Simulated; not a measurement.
# Charge state 0 of C_O in ScOF (P2_1/c)

How does the lattice of ScOF (P2_1/c) respond to C_O at charge 0, and which states lie at the filling edge? The model is a cell of 48 host atoms with 1 O taken out and 1 C put in.

Program: an electronic-structure code. Level of theory: plane-wave PAW DFT, r2SCAN; relaxation and single points of a defect supercell. Results are calculated unless marked as measured.

### 1. Starting point

The cell holds 48 atoms: 16 Sc, 15 O, 1 C and 16 F. Its edges and angles: a = 9.479 Å, b = 8.448 Å, c = 9.479 Å, α = 109.8°, β = 114.3°, γ = 108.8°. It derives from ScOF (space group P2_1/c). Nearest the centre at fractional (0.633, 0.528, 0.649): C32 at 0.00 Å, Sc16 at 2.07 Å, Sc1 at 2.09 Å, Sc12 at 2.09 Å, Sc7 at 2.14 Å, F43 at 2.56 Å, O23 at 2.57 Å, O20 at 2.62 Å.

Known beforehand: the electronic dielectric constant, principal values (3.32, 3.97, 4.06), and the static one, principal values (9.40, 15.18, 16.21), computed on the host (DFPT, PBEsol).

The cell's shortest repeat is 8.4 Å.

Spin is on, and the cell's moment is fixed at 2 μB.

### 2. Geometry, r2SCAN

Each atom starts 0.08 Å or so off its site in a random direction. Forces are taken at the zone centre alone. The moment is locked at 2 μB to get this spin state; other moments, where tried, are runs of their own.

q0_M2.relax/input.yaml reads:

```yaml
crystal:
  lattice:
    - [-6.06406847, 5.14493176, 5.15802668]
    - [4.27418269, -5.14493176, 5.16083909]
    - [6.06406847, 5.14493176, -5.15802668]
  atoms:
    - { symbol: Sc, position: [0.38010916, 0.48977511, 0.58218967] }
    - { symbol: Sc, position: [0.38010916, 0.98977511, 0.08218967] }
    - { symbol: Sc, position: [0.88010916, 0.48977511, 0.08218967] }
    - { symbol: Sc, position: [0.88010916, 0.98977511, 0.58218967] }
    - { symbol: Sc, position: [0.09241456, 0.26022489, 0.14033405] }
    - { symbol: Sc, position: [0.09241456, 0.76022489, 0.64033405] }
    - { symbol: Sc, position: [0.59241456, 0.26022489, 0.64033405] }
    - { symbol: Sc, position: [0.59241456, 0.76022489, 0.14033405] }
    - { symbol: Sc, position: [0.11989084, 0.01022489, 0.41781033] }
    - { symbol: Sc, position: [0.11989084, 0.51022489, 0.91781033] }
    - { symbol: Sc, position: [0.61989084, 0.01022489, 0.91781033] }
    - { symbol: Sc, position: [0.61989084, 0.51022489, 0.41781033] }
    - { symbol: Sc, position: [0.40758544, 0.23977511, 0.85966595] }
    - { symbol: Sc, position: [0.40758544, 0.73977511, 0.35966595] }
    - { symbol: Sc, position: [0.90758544, 0.23977511, 0.35966595] }
    - { symbol: Sc, position: [0.90758544, 0.73977511, 0.85966595] }
    - { symbol: O, position: [0.37926122, 0.27820185, 0.64515128] }
    - { symbol: O, position: [0.37926122, 0.77820185, 0.14515128] }
    - { symbol: O, position: [0.87926122, 0.27820185, 0.14515128] }
    - { symbol: O, position: [0.87926122, 0.77820185, 0.64515128] }
    - { symbol: O, position: [0.36694944, 0.47179815, 0.35105937] }
    - { symbol: O, position: [0.36694944, 0.97179815, 0.85105937] }
    - { symbol: O, position: [0.86694944, 0.47179815, 0.85105937] }
    - { symbol: O, position: [0.86694944, 0.97179815, 0.35105937] }
    - { symbol: O, position: [0.12073878, 0.22179815, 0.35484872] }
    - { symbol: O, position: [0.12073878, 0.72179815, 0.85484872] }
    - { symbol: O, position: [0.62073878, 0.22179815, 0.85484872] }
    - { symbol: O, position: [0.62073878, 0.72179815, 0.35484872] }
    - { symbol: O, position: [0.13305056, 0.02820185, 0.64894063] }
    - { symbol: O, position: [0.13305056, 0.52820185, 0.14894063] }
    - { symbol: O, position: [0.63305056, 0.02820185, 0.14894063] }
    - { symbol: O, position: [0.63305056, 0.52820185, 0.64894063] }
    - { symbol: F, position: [0.49334763, 0.30089879, 0.13486309] }
    - { symbol: F, position: [0.49334763, 0.80089879, 0.63486309] }
    - { symbol: F, position: [0.99334763, 0.30089879, 0.63486309] }
    - { symbol: F, position: [0.99334763, 0.80089879, 0.13486309] }
    - { symbol: F, position: [0.3339643, 0.44910121, 0.94244884] }
    - { symbol: F, position: [0.3339643, 0.94910121, 0.44244884] }
    - { symbol: F, position: [0.8339643, 0.44910121, 0.44244884] }
    - { symbol: F, position: [0.8339643, 0.94910121, 0.94244884] }
    - { symbol: F, position: [0.00665237, 0.19910121, 0.86513691] }
    - { symbol: F, position: [0.00665237, 0.69910121, 0.36513691] }
    - { symbol: F, position: [0.50665237, 0.19910121, 0.36513691] }
    - { symbol: F, position: [0.50665237, 0.69910121, 0.86513691] }
    - { symbol: F, position: [0.1660357, 0.05089879, 0.05755116] }
    - { symbol: F, position: [0.1660357, 0.55089879, 0.55755116] }
    - { symbol: F, position: [0.6660357, 0.05089879, 0.55755116] }
    - { symbol: F, position: [0.6660357, 0.55089879, 0.05755116] }
  supercell: [1, 1, 1]
  defects: [{ substitution: { at: 31, symbol: C } }]
basis:
  ecutwfc: 500
  xc_grid: 2
hamiltonian:
  xc: r2scan
kpoints:
  mp_grid: { grid: [1, 1, 1] }
magnetization:
  spin_polarized: true
  initial_magnetization: 2
  spin_locking: { lock_magnetization: hard }
scf:
  occupations: { method: fixed }
  max_iter: 100
output:
  forces: true
  charged_corrections:
    epsilon: [[3.33, 0.0, -0.09], [0.0, 4.06, 0.0], [-0.09, 0.0, 3.96]]
    static_epsilon: [[9.5, 0.0, -0.75], [0.0, 16.21, 0.0], [-0.75, 0.0, 15.08]]
relax:
  f_tol: 0.02
  max_steps: 80
  random_displacement: { amplitude: 0.08, seed: 2770 }
checkpoint:
  write: "../q0_M2.relax.run"
  compress: false
  write_wavefunctions: true
  write_every: 100000
```

On the command line:

```console
> dft run input.yaml --threads 4 --pin off --max-ram 6594MiB --backend cpu --events-out ev --progress --plain --runs-dir out
```

Numbers of over 12 decimals in the logs are rounded to 6 here.

Log:

```text
[... repeated set-up lines and file paths are left out, and long positions are rounded to six places ...]
Warning: This run holds its total moment fixed (magnetization.spin_locking.lock_magnetization: hard) and mixes its density by anderson or broyden (scf.mixing.algorithm, typed or taken by auto). [...]
Engine: dft, aarch64-unknown-linux-gnu
Pseudopotentials: kind: paw
Pseudopotential: Sc, paw, valence charge 11, recommended cutoff 500 eV (meta_gga), Sc.paw
Pseudopotential: O, paw, valence charge 6, recommended cutoff 500 eV (meta_gga), O.paw
Pseudopotential: C, paw, valence charge 4, recommended cutoff 500 eV (meta_gga), C.paw
Pseudopotential: F, paw, valence charge 7, recommended cutoff 500 eV (meta_gga), F.paw
Functional definition: r2SCAN
  parameter k0 = 0.174
  parameter k1 = 0.065
  parameter a1 = 4.9479
  exchange = r2scan_x(k0 = k0, k1 = k1, a1 = a1)
  correlation = r2scan_c
Crystal: 48 atoms, lattice volume = 548.882 Å³
Basis set: ecut = 500 eV, 13947 PW (Γ), exchange–correlation on 144×128×144 points (8 copies of the dense FFT grid, shifted against one another)
Bands: 240, of which v1, the nominal top of the filled ones, is band 191 counted from 1 (190 counted from 0)
Symmetry: 1 space group operations
k-points: 1
Non-local potential: Sc, projectors of the file, l = 0: 3, l = 1: 2, l = 2: 3, l = 3: 1
Non-local potential: O, projectors of the file, l = 0: 2, l = 1: 2, l = 2: 1
Non-local potential: C, projectors of the file, l = 0: 2, l = 1: 2, l = 2: 1
Non-local potential: F, projectors of the file, l = 0: 2, l = 1: 2, l = 2: 1
PAW form: soft (Blöchl's): semilocal exchange-correlation on the pseudo side does not see the compensation charge
PAW frozen core: Sc, regenerated for the run's functional (the file was generated under x = pbe(κ = 0.804, μ = 0.219515), c = pbe(β = 0.066725))
PAW frozen core: O, regenerated for the run's functional (the file was generated under x = pbe(κ = 0.804, μ = 0.219515), c = pbe(β = 0.066725))
PAW frozen core: C, regenerated for the run's functional (the file was generated under x = pbe(κ = 0.804, μ = 0.219515), c = pbe(β = 0.066725))
PAW frozen core: F, regenerated for the run's functional (the file was generated under x = pbe(κ = 0.804, μ = 0.219515), c = pbe(β = 0.066725))
PAW one-centre angular grid: Sc, 590 points (default); XC on 160 Gauss nodes
PAW one-centre angular grid: O, 302 points (default); XC on 160 Gauss nodes
PAW one-centre angular grid: C, 302 points (default); XC on 239 of its mesh's 2573 points in the sphere
PAW one-centre angular grid: F, 302 points (default); XC on 160 Gauss nodes
Initial density: superposition of atomic densities (chi_scale 0.1, normalization cell, long waves kept (reshape's long-wave potential 0.21 eV rms))
Starting moments: Σ|m| = 2 μB on 48 of 48 sites
Initial wavefunctions: pseudopotential atomic-orbital guess
Functional: x = r2scan, c = r2scan; τ floored in thin density (d = 2e-4 eV/Å³)
SCF iter   1: F=—  HF=-56162.651062 eV  |F-HF|=—  |Δ(HF+E_count)|=         —  Δρ=1.28e-1 (↑1.17e-1 ↓1.28e-1)  dr2=4.83e2  dr2_τ=3.85e0  dr2_m=4.26e-1  M=2.000 μB ∫|m|=2.109 μB  β_m=1.20  ethr=3.10e-3  ⟨swp⟩=4.0  Hψ=1434  notcnv=0  defer=88
preconditioner: auto → Resta (q_TF=auto, 2.568 Å⁻¹)  ε∞=6.3  [insulator: Δε(μ)=0.100 eV  Ē_g=11.015 eV  n_scr=158 (ndim 8)  ℏωp=25.3 eV  f_vac=0.000  ε∞_Penn≈6.3]
spin=Collinear: Resta preconditioning applied to the charge; magnetization (m = ρ↑ − ρ↓) channel mixes plain (no charge-response kernel on spin).
SCF iter   2: F=—  HF=-56094.120724 eV  |F-HF|=—  |Δ(HF+E_count)|=    6.85e1  Δρ=3.39e-2 (↑3.28e-2 ↓3.39e-2)  dr2=4.47e1  dr2_τ=1.50e0  dr2_m=1.19e0  M=2.000 μB ∫|m|=2.288 μB  β_m=1.20  ethr=3.10e-3  ⟨swp⟩=4.5  Hψ=1171  notcnv=0  defer=87  κ⁻¹=1.0e0(r=1)
SCF iter   3: F=—  HF=-56090.057010 eV  |F-HF|=—  |Δ(HF+E_count)|=    4.06e0  Δρ=2.08e-2 (↑2.06e-2 ↓2.08e-2)  dr2=2.09e1  dr2_τ=1.27e-1  dr2_m=6.13e-2  M=2.000 μB ∫|m|=2.246 μB  β_m=1.20  ethr=3.10e-3  ⟨swp⟩=2.5  Hψ=754  notcnv=0  defer=87  κ⁻¹=2.7e-2(r=2)
SCF iter   4: F=—  HF=-56087.105397 eV  |F-HF|=—  |Δ(HF+E_count)|=    2.95e0  Δρ=1.44e-2 (↑1.44e-2 ↓1.41e-2)  dr2=8.47e0  dr2_τ=6.63e-2  dr2_m=2.56e-2  M=2.000 μB ∫|m|=2.162 μB  β_m=1.20  ethr=3.10e-3  ⟨swp⟩=2.0  Hψ=715  notcnv=0  defer=87  κ⁻¹=5.2e-3(r=3)
SCF iter   5: F=—  HF=-56084.989448 eV  |F-HF|=—  |Δ(HF+E_count)|=    2.12e0  Δρ=8.13e-3 (↑7.96e-3 ↓8.13e-3)  dr2=2.00e0  dr2_τ=2.14e-2  dr2_m=1.69e-2  M=2.000 μB ∫|m|=2.134 μB  β_m=1.20  ethr=2.22e-3  ⟨swp⟩=2.5  Hψ=603  notcnv=0  defer=92  κ⁻¹=1.6e-3(r=4)
SCF iter   6: F=—  HF=-56084.464817 eV  |F-HF|=—  |Δ(HF+E_count)|=   5.25e-1  Δρ=4.77e-3 (↑4.61e-3 ↓4.77e-3)  dr2=3.66e-1  dr2_τ=7.70e-3  dr2_m=2.96e-3  M=2.000 μB ∫|m|=2.121 μB  β_m=1.20  ethr=5.23e-4  ⟨swp⟩=3.0  Hψ=719  notcnv=0  defer=94  κ⁻¹=4.1e-4(r=5)
SCF iter   7: F=—  HF=-56084.519222 eV  |F-HF|=—  |Δ(HF+E_count)|=   5.44e-2  Δρ=3.61e-3 (↑3.26e-3 ↓3.61e-3)  dr2=1.66e-1  dr2_τ=3.47e-3  dr2_m=1.25e-3  M=2.000 μB ∫|m|=2.125 μB  β_m=1.20  ethr=9.57e-5  ⟨swp⟩=2.5  Hψ=593  notcnv=0  defer=94  κ⁻¹=1.0e-4(r=6)
SCF iter   8: F=—  HF=-56084.595248 eV  |F-HF|=—  |Δ(HF+E_count)|=   7.60e-2  Δρ=2.22e-3 (↑1.50e-3 ↓2.22e-3)  dr2=5.50e-2  dr2_τ=4.70e-4  dr2_m=1.24e-3  M=2.000 μB ∫|m|=2.130 μB  β_m=1.20  ethr=4.36e-5  ⟨swp⟩=3.0  Hψ=597  notcnv=0  defer=94  κ⁻¹=1.3e-5(r=7)
SCF iter   9: F=—  HF=-56084.612829 eV  |F-HF|=—  |Δ(HF+E_count)|=   1.76e-2  Δρ=1.99e-3 (↑1.21e-3 ↓1.99e-3)  dr2=4.20e-2  dr2_τ=1.60e-4  dr2_m=9.90e-4  M=2.000 μB ∫|m|=2.132 μB  β_m=1.20  ethr=1.44e-5  ⟨swp⟩=3.0  Hψ=600  notcnv=0  defer=94  κ⁻¹=6.3e-6(r=8)
SCF iter  10: F=—  HF=-56084.626677 eV  |F-HF|=—  |Δ(HF+E_count)|=   1.38e-2  Δρ=1.76e-3 (↑1.09e-3 ↓1.76e-3)  dr2=3.42e-2  dr2_τ=6.95e-5  dr2_m=6.99e-4  M=2.000 μB ∫|m|=2.135 μB  β_m=1.20  ethr=1.10e-5  ⟨swp⟩=3.5  Hψ=706  notcnv=0  defer=94  κ⁻¹=4.1e-5(r=8)
SCF iter  11: F=—  HF=-56084.635392 eV  |F-HF|=—  |Δ(HF+E_count)|=   8.71e-3  Δρ=1.51e-3 (↑9.44e-4 ↓1.51e-3)  dr2=2.59e-2  dr2_τ=4.63e-5  dr2_m=4.72e-4  M=2.000 μB ∫|m|=2.134 μB  β_m=1.20  ethr=8.95e-6  ⟨swp⟩=3.5  Hψ=709  notcnv=0  defer=94  κ⁻¹=3.8e-5(r=8)
SCF iter  12: F=—  HF=-56084.641461 eV  |F-HF|=—  |Δ(HF+E_count)|=   6.07e-3  Δρ=1.06e-3 (↑7.47e-4 ↓1.06e-3)  dr2=1.46e-2  dr2_τ=3.92e-5  dr2_m=1.85e-4  M=2.000 μB ∫|m|=2.134 μB  β_m=1.20  ethr=6.77e-6  ⟨swp⟩=4.0  Hψ=879  notcnv=0  defer=94  κ⁻¹=6.8e-5(r=8)
[...]
relax step   5: F+E_penalty+E_count = -56086.71674717 eV  Δ(F+E_penalty+E_count) = -2.786e-2 eV  max|allowed force component| = 1.570e-1 eV/Å  Δτ_max = 0.0277 Å  (7 SCF iters, dr2 threshold 3.76e-5 eV, accepted)
relax step   6: F+E_penalty+E_count = -56086.72380099 eV  Δ(F+E_penalty+E_count) = -7.054e-3 eV  max|allowed force component| = 9.661e-2 eV/Å  Δτ_max = 0.0318 Å  (9 SCF iters, dr2 threshold 4.04e-6 eV, accepted)
relax step   7: F+E_penalty+E_count = -56086.72710490 eV  Δ(F+E_penalty+E_count) = -3.304e-3 eV  max|allowed force component| = 1.381e-1 eV/Å  Δτ_max = 0.0215 Å  (9 SCF iters, dr2 threshold 1.53e-6 eV, accepted)
relax step   8: F+E_penalty+E_count = -56086.72859565 eV  Δ(F+E_penalty+E_count) = -1.491e-3 eV  max|allowed force component| = 7.261e-2 eV/Å  Δτ_max = 0.0131 Å  (7 SCF iters, dr2 threshold 7.23e-6 eV, accepted)
relax step   9: F+E_penalty+E_count = -56086.73032114 eV  Δ(F+E_penalty+E_count) = -1.725e-3 eV  max|allowed force component| = 5.931e-2 eV/Å  Δτ_max = 0.0139 Å  (8 SCF iters, dr2 threshold 1.46e-6 eV, accepted)
relax step  10: F+E_penalty+E_count = -56086.73073964 eV  Δ(F+E_penalty+E_count) = -4.185e-4 eV  max|allowed force component| = 7.398e-2 eV/Å  Δτ_max = 0.0130 Å  (8 SCF iters, dr2 threshold 9.72e-7 eV, accepted)
relax step  11: F+E_penalty+E_count = -56086.73131204 eV  Δ(F+E_penalty+E_count) = -5.724e-4 eV  max|allowed force component| = 1.901e-2 eV/Å  Δτ_max = 0.0044 Å  (5 SCF iters, dr2 threshold 3.65e-6 eV, accepted)
iter 1 solved again at ethr=8.05e-10 eV; its pass at ethr=3.10e-3 eV (dr2=3.07e-6 eV) is discarded
SCF iter   1: F=—  HF=-56086.731313 eV  |F-HF|=—  |Δ(HF+E_count)|=         —  Δρ=1.48e-5 (↑1.32e-5 ↓1.48e-5)  dr2=3.08e-6  dr2_τ=2.03e-8  dr2_m=2.85e-8  M=2.000 μB ∫|m|=2.118 μB  β_m=1.20  ethr=8.05e-10  ⟨swp⟩=1.0  Hψ=1165  notcnv=0  defer=84
SCF iter   2: F=—  HF=-56086.731313 eV  |F-HF|=—  |Δ(HF+E_count)|=  1.31e-10  Δρ=1.14e-5 (↑9.96e-6 ↓1.14e-5)  dr2=1.89e-6  dr2_τ=8.36e-9  dr2_m=6.32e-9  M=2.000 μB ∫|m|=2.118 μB  β_m=1.20  ethr=8.05e-10  ⟨swp⟩=2.0  Hψ=588  notcnv=0  defer=84  κ⁻¹=1.0e0(r=1)
SCF iter   3: F=—  HF=-56086.731313 eV  |F-HF|=—  |Δ(HF+E_count)|=   4.86e-8  Δρ=3.21e-6 (↑3.03e-6 ↓3.21e-6)  dr2=1.87e-7  dr2_τ=1.78e-9  dr2_m=4.13e-9  M=2.000 μB ∫|m|=2.118 μB  β_m=1.20  ethr=4.95e-10  ⟨swp⟩=3.0  Hψ=665  notcnv=0  defer=84  κ⁻¹=2.0e-2(r=2)
SCF iter   4: F=-56086.731313 eV  HF=-56086.731313 eV  |F-HF|=4.54e-9  |Δ(HF+E_count)|=   3.64e-9  Δρ=1.83e-6 (↑1.83e-6 ↓1.68e-6)  dr2=4.88e-8  dr2_τ=4.53e-10  dr2_m=6.65e-10  M=2.000 μB ∫|m|=2.118 μB  ethr=2.62e-11  ⟨swp⟩=4.0  Hψ=1322  notcnv=0
SCF 12 converged in 4 iterations: F = -56086.731313 eV  dr2 = 4.88e-8
relax step  12: F+E_penalty+E_count = -56086.73131251 eV  Δ(F+E_penalty+E_count) = -4.730e-7 eV  max|allowed force component| = 1.928e-2 eV/Å  Δτ_max = 0.0000 Å  (4 SCF iters, accepted)
NSCF: frozen V_eff on 1 k-points
the band table was solved once a step of the walk had ended and its energy, with any forces and stress, was formed, with the checks that follow a solve (2109 applications of the Hamiltonian). They found nothing against the state; [...]
iter 1 solved again at ethr=1.28e-11 eV; its pass at ethr=3.10e-3 eV (dr2=4.89e-8 eV) is discarded
SCF iter   1: F=—  HF=-56086.731313 eV  |F-HF|=—  |Δ(HF+E_count)|=         —  Δρ=1.83e-6 (↑1.83e-6 ↓1.68e-6)  dr2=4.88e-8  dr2_τ=4.53e-10  dr2_m=6.66e-10  M=2.000 μB ∫|m|=2.118 μB  β_m=1.20  ethr=1.28e-11  ⟨swp⟩=1.0  Hψ=1330  notcnv=0
SCF iter   2: F=-56086.731313 eV  HF=-56086.731313 eV  |F-HF|=1.38e-9  |Δ(HF+E_count)|=   1.13e-9  Δρ=1.25e-6 (↑1.25e-6 ↓1.19e-6)  dr2=2.65e-8  dr2_τ=1.91e-10  dr2_m=3.77e-11  M=2.000 μB ∫|m|=2.118 μB  ethr=1.28e-11  ⟨swp⟩=3.0  Hψ=1048  notcnv=0
SCF 13 converged in 2 iterations: F = -56086.731313 eV  dr2 = 2.65e-8
NSCF: frozen V_eff on 1 k-points
the band table was solved once a step of the walk had ended and its energy, with any forces and stress, was formed, with the checks that follow a solve (1501 applications of the Hamiltonian). They found nothing against the state; [...]
SCF converged after 2 iterations
Stability not checked: this state was not tested for a lower state beside it, because the mixer in use, unlike msr1, does not test its closes by its own steps (another_mixer; see scf.mixing.algorithm and scf.lower_state_search)
Magnetization: 2.0000 μB (192.0000 up, 190.0000 down)
Absolute magnetization: 2.1292 μB (∫|ρ↑−ρ↓|, with the PAW one-centre terms)
Spin contamination: 0.0126 ħ² per cell (⟨S²⟩ above its minimum at these occupations)
Per-site moments (μB) at R_I (Å): [(-0.00752855, 0.867045), (0.000371385, 0.851994), (-0.000319119, 0.847630), [... 45 left out ...]
Free energy (F): -56086.731313 eV
Harris-Foulkes:  -56086.731313 eV  (|F-HF|=1.38e-9)
Internal energy: -56086.731313 eV  (E = F + TS)
E sigma→0 (E₀):  -56086.731313 eV
Fermi energy:    9.004605 (↑ 8.522600, ↓ 9.004605) eV
--- Per-component energies (eV) ---
  E_band       = -3206.431543
  E_kinetic    = 10311.983569
  E_local      = -26139.147462  (includes V_loc(G=0)·N_el)
  E_nonlocal   = 3134.849549
  E_hartree    = 9260.391428
  E_xc         = -4072.774407
  E_vxc        = -5849.681150  (∫ρ·V_xc dr)
  E_paw        = -21152.448807  (= ΣΔE_a)
  E_vpaw       = -3578.473169  (= ΣTr[D̂ρ^β])
  E_aug_tail   = 0.031964  (compensation charges beyond the density's cutoff)
  E_vtau       = 393.221383  (kinetic-family band-sum trace: ∫τ·v_τ [+ j·A + Jᵃ·Aᵃ] dr)
  E_ewald      = -27424.795125
  E_core_change = -4.822022  (= ΣΔE_core)
  E_smearing   = -0.000000  (= −TS)
  E_closure    = 0.000000  (closes the sum)
  Σ components = -56086.731313   (vs F -56086.731313, Δ=0.00e0)
--- Forces (eV/Å), atoms counted from 1 ---
  atom   1  Sc    -0.00052933    -0.01929553    -0.01805906
  atom   2  Sc     0.00254218     0.00167238    -0.00554973
  [... 4 atoms left out ...]
  atom   7  Sc     0.00730246    -0.00356890    -0.00147679
  [... 4 atoms left out ...]
  atom  12  Sc     0.00180641    -0.00654036    -0.00209543
  [... 3 atoms left out ...]
  atom  16  Sc     0.00249704    -0.00416658    -0.00344511
  atom  17  O     -0.00355903    -0.00065816    -0.00203418
  [... 2 atoms left out ...]
  atom  20  O      0.00004761    -0.00144930     0.00692495
  atom  21  O     -0.00178805    -0.00046547     0.00139921
  [... 1 atom left out ...]
  atom  23  O     -0.00672125    -0.00131381    -0.00058787
  [... 8 atoms left out ...]
  atom  32  C     -0.00454733     0.01788215     0.01393833
  [... 10 atoms left out ...]
  atom  43  F     -0.00403081     0.00156292    -0.00095648
  [... 5 atoms left out ...]
  max |Σ_I F_I| component: 1.28e-3 eV/Å
--- Band table (eV) ---
  k-point 0 ↑: bands = ["-42.0588", "-42.0384", "-42.0279", "-42.0177", [... 232 left out ...] "14.1170", "14.1504", "14.2355", "14.2386"]
  k-point 0 ↓: bands = ["-42.0584", "-42.0379", "-42.0198", "-42.0100", [... 232 left out ...] "14.1552", "14.1940", "14.2596", "14.2649"]
--- Relaxed structure (12 steps of the walk, 12 accepted, 0 SCFs on fresh bases) ---
  F+E_penalty+E_count = -56086.73131251 eV   max|allowed force component| = 1.928e-2 eV/Å
  atoms:
    - { symbol: Sc, position: [0.363013, 0.486122, 0.574260] }
    - { symbol: Sc, position: [0.384245, 0.991330, 0.083199] }
    [... 4 atoms left out ...]
    - { symbol: Sc, position: [0.595873, 0.255065, 0.642151] }
    [... 4 atoms left out ...]
    - { symbol: Sc, position: [0.619644, 0.510396, 0.413699] }
    [... 3 atoms left out ...]
    - { symbol: Sc, position: [0.926628, 0.746116, 0.871617] }
    - { symbol: O, position: [0.380374, 0.278627, 0.643930] }
    [... 2 atoms left out ...]
    - { symbol: O, position: [0.881947, 0.780181, 0.647069] }
    - { symbol: O, position: [0.362788, 0.467828, 0.345199] }
    [... 1 atom left out ...]
    - { symbol: O, position: [0.871844, 0.468859, 0.852919] }
    [... 8 atoms left out ...]
    - { symbol: C, position: [0.634216, 0.547802, 0.664928] }
    [... 10 atoms left out ...]
    - { symbol: F, position: [0.515128, 0.206683, 0.371316] }
    [... 5 atoms left out ...]
```

Run time: 2.5 min. Hardware: 4 threads of Arm Neoverse V2, shared host; peak memory 1.6 GiB; 9.6 min of CPU time.

Step by step:

```csv
step,energy less that of the first step (eV),largest force component (eV/Å)
1,0.0000,2.2082
2,-1.5427,1.0772
3,-1.9958,0.5387
4,-2.0452,0.3878
5,-2.0730,0.1570
6,-2.0801,0.0966
7,-2.0834,0.1381
8,-2.0849,0.0726
9,-2.0866,0.0593
10,-2.0870,0.0740
11,-2.0876,0.0190
12,-2.0876,0.0193
```

The atoms that moved most (Å, from the sites as typed, ahead of the random displacement, the mean shift of all atoms taken out):

```csv
atom,dx,dy,dz,length
C32,0.179,-0.013,0.021,0.181
Sc16,-0.010,0.126,0.065,0.143
Sc1,0.046,-0.110,-0.070,0.138
F34,0.042,-0.091,-0.055,0.114
F46,0.021,-0.063,-0.046,0.081
F43,0.024,0.036,0.047,0.064
O26,-0.042,0.041,0.027,0.064
Sc7,-0.026,0.053,-0.022,0.063
```

The largest force component ends at 0.0193 eV/Å, within the tolerance of 0.02 eV/Å. The energy fell by 2.09 eV, counted from the randomly displaced start.

Neighbours of C32 at the end:

```csv
atom,distance (Å)
Sc1,2.153
Sc16,2.156
Sc12,2.232
Sc7,2.300
O17,2.604
O20,2.642
O23,2.678
F43,2.685
O21,2.710
```

[end of part 1 of 2]

[Logs are printed without paths, hosts, clocks, repeated set-up lines and the standing remarks that a program may print on its own settings, such as how far it seeks lower states.]

[Hosts, paths, dates, database ids (printed as entryN), source tags and the programs' standing remarks are cut or masked in the printed files.]

[A defect's name tells the site on which it was built; relaxed atoms can leave that site.]

[For some hosts the program warned that the k-mesh of the response run may be too coarse for force constants and the static dielectric constant; such warnings are not shown here.]
